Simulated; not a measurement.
# Calculated records

```json
{"subject": "ZnSb2O4 (P4_2/mbc): relaxation for a chemical potential", "lattice_ang": [[8.5552, -0.0, -0.0], [-0.0, 8.5552, -0.0], [-0.0, -0.0, 5.9478]], "atoms": [["Zn", 0.5, 0.0, 0.25], ["Zn", 1.0, 0.5, 0.75], ["Zn", 0.5, 0.0, 0.75], ["Zn", 1.0, 0.5, 0.25], ["Sb", 0.8368, 0.8218, 1.0], ["Sb", 0.8218, 0.1632, 0.5], ["Sb", 0.1782, 0.8368, 0.5], ["Sb", 0.1632, 0.1782, 1.0], ["Sb", 0.3368, 0.6782, 0.0], ["Sb", 0.6632, 0.3218, 0.0], ["Sb", 0.6782, 0.6632, 0.5], ["Sb", 0.3218, 0.3368, 0.5], ["O", 0.4043, 0.8618, 0.5], ["O", 0.5957, 0.1382, 0.5], ["O", 0.1382, 0.4043, 0.0], ["O", 0.8618, 0.5957, 1.0], ["O", 0.3618, 0.9043, 0.0], ["O", 0.9043, 0.6382, 0.5], ["O", 0.0957, 0.3618, 0.5], ["O", 0.6382, 0.0957, 0.0], ["O", 0.1807, 0.6807, 0.75], ["O", 0.6807, 0.8193, 0.25], ["O", 0.3193, 0.1807, 0.25], ["O", 0.8193, 0.3193, 0.75], ["O", 0.1807, 0.6807, 0.25], ["O", 0.6807, 0.8193, 0.75], ["O", 0.3193, 0.1807, 0.75], ["O", 0.8193, 0.3193, 0.25]], "method": "plane-wave PAW DFT, r2SCAN; relaxation of a reference phase for chemical potentials; PAW set soft_1", "program": "unnamed code", "settings": "cutoff 500 eV, 3×3×5 k-mesh, smearing width 0.01 eV, PAW set soft 1", "cost": "1 run, 1.7 min in all on 4 threads of Arm Neoverse V2, shared host (the runs of this entry)", "results": {"formation_energy_from_zn_hcp_sb_a7_rhombohedral_and_o_o2_molecule": "-1.478 eV/atom", "volume_per_atom_start_and_end": "15.48 and 15.55 Å³", "cell_vectors_at_the_end_lengths": "8.555, 8.555, 5.948 Å"}}
```

[Logs are printed without paths, hosts, clocks, repeated set-up lines and the standing remarks that a program may print on its own settings, such as how far it seeks lower states.]

[Hosts, paths, dates, database ids (printed as entryN), source tags and the programs' standing remarks are cut or masked in the printed files.]
